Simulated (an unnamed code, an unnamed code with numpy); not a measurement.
# Strain and the band edges of KTaO3, part 2 of 2

What does a small strain do to the gap and valleys of KTaO3? The cell was relaxed beforehand at this level; its volume lies 0.3 % under that of the starting entry.

unnamed code; DFT PBEsol, scalar-relativistic, plane waves, PAW; PAW set soft_1.

So far. Step 6 (Strained cell: along z, +0.5 %): At this level the gap is 2.13 eV on the k-mesh of the self-consistent run, which can miss the band edges. Step 7 (Strained cell: along z, -0.5 %): The run ends at a pressure of 1.04 GPa.

### Step 8. Strained cell: shear along [111], +0.5 %

A shear along [111] gives the trigonal potential and C44.

The cell differs from the one that the last finished run ended in (c 3.964 → 3.984 Å, α 90.0 → 89.4°, β 90.0 → 89.4°, γ 90.0 → 89.4°).

input.yaml

```yaml
crystal:
  lattice:
    - [3.9841843831, 0.0199209219, 0.0199209219]
    - [0.0199209219, 3.9841843831, 0.0199209219]
    - [0.0199209219, 0.0199209219, 3.9841843831]
  atoms:
    - { symbol: K, position: [0.5, 0.5, 0.5] }
    - { symbol: Ta, position: [0.0, 0.0, 0.0] }
    - { symbol: O, position: [0.5, 0.0, 0.0] }
    - { symbol: O, position: [0.0, 0.5, 0.0] }
    - { symbol: O, position: [0.0, 0.0, 0.5] }
kpoints:
  mp_grid: { grid: [6, 6, 6] }
hamiltonian:
  xc: pbesol
  pseudopotentials: { kind: paw, paw: { folder: soft_1 }, xc_functional: pbe }
scf:
  occupations: { method: gaussian, width: 0.01 }
  n_extra_bands: 9
output:
  forces: true
  stress: true
  eigenvalues: true
  eigenstates: { kpoints: [[0.0, 0.0, 0.0], [0.5, 0.5, 0.5]] }
  write_potential: true
  volumetric_format: npy
basis:
  ecutwfc: 600.0
```

Started as:

```
$ dft run input.yaml --threads 4 --pin off --max-ram 10240MiB --backend cpu --events-out ev --progress --plain --runs-dir out
```

Numbers of over 12 decimals in the logs are rounded to 6 here.

What it wrote:

```text
[...]
Crystal: 5 atoms, lattice volume = 63.239 Å³
Basis set: ecut = 600 eV, 2103 PW (Γ), exchange–correlation on 64×64×64 points (8 copies of the dense FFT grid, shifted against one another)
Bands: 29, of which v1, the nominal top of the filled ones, is band 20 counted from 1 (19 counted from 0)
Symmetry: 12 space group operations
[...]
k-points: 32 of 216
[...]
k-point 0: bands = [... 16 lower, 7.5946, 7.9650, 8.0286, 8.0286, 10.7601, 10.7601, 10.8030, 15.1092, ... 5 higher]
  k-point 1: bands = [... 16 lower, 7.3254, 7.4287, 7.8595, 7.9256, 10.8136, 11.5706, 11.5967, 15.4950, ... 5 higher]
  k-point 2: bands = [... 16 lower, 6.6706, 7.1894, 7.7705, 7.8459, 10.8962, 12.9669, 12.9858, 15.5154, ... 5 higher]
  k-point 31: bands = [... 16 lower, 4.7120, 8.6243, 8.6364, 8.6364, 15.1293, 15.1293, 15.1786, 17.3985, ... 5 higher]
[key lines of the parts left out:]
SCF converged after 7 iterations
Free energy (F): -13012.035606 eV
Fermi energy:    9.698256 eV
P = ⅓ Tr σ = 0.0104 GPa (0.104 kbar)
```

Run time: 1.6 s. Hardware: 4 threads of Arm Neoverse V2, shared host; peak memory 0.43 GiB.

From the run's Fermi level; bands 1 to 20 are filled. Levels at the listed points:

| k1 | k2 | k3 | band 18 (eV) | band 19 (eV) | band 20 (eV) | band 21 (eV) | band 22 (eV) | band 23 (eV) |
| --- | --- | --- | --- | --- | --- | --- | --- | --- |
| 0 | 0 | 0 | -1.733 | -1.67 | -1.67 | 1.062 | 1.062 | 1.105 |
| 0.5 | 0.5 | 0.5 | -1.074 | -1.062 | -1.062 | 5.431 | 5.431 | 5.48 |

The run ends at a pressure of 0.01 GPa.

### Step 9. Strained cell: shear along [111], -0.5 %

The opposite sign, so that central differences cancel the even orders.

The cell differs from the one that the last finished run ended in (α 89.4 → 90.6°, β 89.4 → 90.6°, γ 89.4 → 90.6°).

Edit input.yaml of step 8 so:

```diff
@@ -2,5 +2,5 @@
   lattice:
-    - [3.9841843831, 0.0199209219, 0.0199209219]
-    - [0.0199209219, 3.9841843831, 0.0199209219]
-    - [0.0199209219, 0.0199209219, 3.9841843831]
+    - [3.9841843831, -0.0199209219, -0.0199209219]
+    - [-0.0199209219, 3.9841843831, -0.0199209219]
+    - [-0.0199209219, -0.0199209219, 3.9841843831]
   atoms:
```

What it wrote:

```text
[...]
Crystal: 5 atoms, lattice volume = 63.239 Å³
Basis set: ecut = 600 eV, 2103 PW (Γ), exchange–correlation on 64×64×64 points (8 copies of the dense FFT grid, shifted against one another)
Bands: 29, of which v1, the nominal top of the filled ones, is band 20 counted from 1 (19 counted from 0)
Symmetry: 12 space group operations
[...]
k-points: 32 of 216
[...]
k-point 0: bands = [... 16 lower, 7.5715, 7.9889, 7.9889, 8.0454, 10.7444, 10.7894, 10.7894, 15.1092, ... 5 higher]
  k-point 1: bands = [... 16 lower, 7.3264, 7.4283, 7.8601, 7.9251, 10.8135, 11.5707, 11.5966, 15.4950, ... 5 higher]
  k-point 2: bands = [... 16 lower, 6.6711, 7.1893, 7.7709, 7.8455, 10.8962, 12.9670, 12.9858, 15.5155, ... 5 higher]
  k-point 31: bands = [... 16 lower, 4.7336, 8.6286, 8.6286, 8.6401, 15.1109, 15.1631, 15.1631, 17.3610, ... 5 higher]
[key lines of the parts left out:]
SCF converged after 7 iterations
Free energy (F): -13012.035553 eV
Fermi energy:    9.692239 eV
P = ⅓ Tr σ = 0.0105 GPa (0.105 kbar)
```

The job ended after 1.6 s (4 threads; peak memory 0.42 GiB).

From the run's Fermi level; bands 1 to 20 are filled. Levels at the listed points:

| k1 | k2 | k3 | band 18 (eV) | band 19 (eV) | band 20 (eV) | band 21 (eV) | band 22 (eV) | band 23 (eV) |
| --- | --- | --- | --- | --- | --- | --- | --- | --- |
| 0 | 0 | 0 | -1.703 | -1.703 | -1.647 | 1.052 | 1.097 | 1.097 |
| 0.5 | 0.5 | 0.5 | -1.064 | -1.064 | -1.052 | 5.419 | 5.471 | 5.471 |

The run ends at a pressure of 0.01 GPa.

### Step 10. Deformation potentials

Levels of different cells share no zero. Differences between bands need none; single edges are taken against the potential at the nuclei and a deep semicore band.

This step: DFT PBEsol, scalar-relativistic, plane waves, PAW; PAW set soft_1 (unnamed code with numpy post-processing).

Numbers from this step:

| Item | Value |
| --- | --- |
| bulk modulus | 203.7 GPa |
| conduction volume potential | 3.938 eV, from the deepest semicore band |
| valence volume potential | 6.06 eV, from the deepest semicore band |
| C11 | 454.7 GPa |
| C12 | 78.1 GPa |
| C44 | 99.8 GPa |
| effective acoustic potentials | 3.94 eV, electrons, as the scattering model takes them: the volume part, with a shear part where a uniaxial potential or b and d were obtained; below cubic symmetry the r.m.s. over the strain directions that were run, each counted once |
| volume deformation potential of the gap | -2.122 eV, dE_gap/dlnV |
| pressure coefficient of the gap | 10.4 meV/GPa |

Central differences at +-0.005; hydro per unit volume strain; trig: xy = yz = xz; mean over a degenerate set; potential at the nuclei: smooth potential under a Gaussian of 0.2 Å, mean over atoms; neither reference gives absolute potentials. Deformation, by row:

| strain | band | point | kx (Å⁻¹) | ky (Å⁻¹) | kz (Å⁻¹) | dE/d(strain), from the electrostatic potential at the nuclei (eV) | the same from the deepest semicore band (eV) | lowest branch less the mean (eV) | highest branch less the mean (eV) |
| --- | --- | --- | --- | --- | --- | --- | --- | --- | --- |
| hydro | conduction | Γ | 0 | 0 | 0 | 0.191 | 3.938 | 0 | 0 |
| hydro | valence | R | -0.789 | -0.789 | -0.789 | 2.313 | 6.06 | 0 | 0 |
| zz | conduction | Γ | 0 | 0 | 0 | 0.191 | 3.938 | -0.465 | 0.931 |
| zz | valence | R | -0.789 | -0.789 | -0.789 | 2.315 | 6.063 | -0.921 | 0.461 |
| trig | conduction | Γ | 0 | 0 | 0 | 0 | 0 | -2.929 | 5.858 |
| trig | valence | R | -0.789 | -0.789 | -0.789 | 0 | 0 | -1.574 | 0.787 |

One per cent more volume, by uniform scaling, moves the gap of 2.15 eV by -21 meV.

### Step 11. What came out

```json
{"bulk modulus": "203.7 GPa", "conduction volume potential": "3.938 eV, from the deepest semicore band", "valence volume potential": "6.06 eV, from the deepest semicore band", "C11": "454.7 GPa", "C12": "78.1 GPa", "C44": "99.8 GPa", "effective acoustic potentials": "3.94 eV, electrons, as the scattering model takes them: the volume part, with a shear part where a uniaxial potential or b and d were obtained; below cubic symmetry the r.m.s. over the strain directions that were run, each counted once", "volume deformation potential of the gap": "-2.122 eV, dE_gap/dlnV", "pressure coefficient of the gap": "10.4 meV/GPa"}
```

The gap changes by -2.12 eV per unit of uniform volume strain, and by 10 meV per GPa of hydrostatic pressure. Uniform shrinking of the cell opens the gap. Differences between bands need no reference. Shifts of a single edge depend on the reference, and neither one used here is absolute. Spin–orbit coupling is left out, which can shift and split bands of the heavier elements. The PAW files were made for PBE, whichever functional acts on the valence electrons.

[Launcher and loader lines and one remark on files are left out of these logs.]

[Logs are printed without paths, hosts, clocks, repeated set-up lines and the standing remarks that a program may print on its own settings, such as how far it seeks lower states.]

[Hosts, paths, dates, database ids (printed as entryN), source tags and the programs' standing remarks are cut or masked in the printed files.]
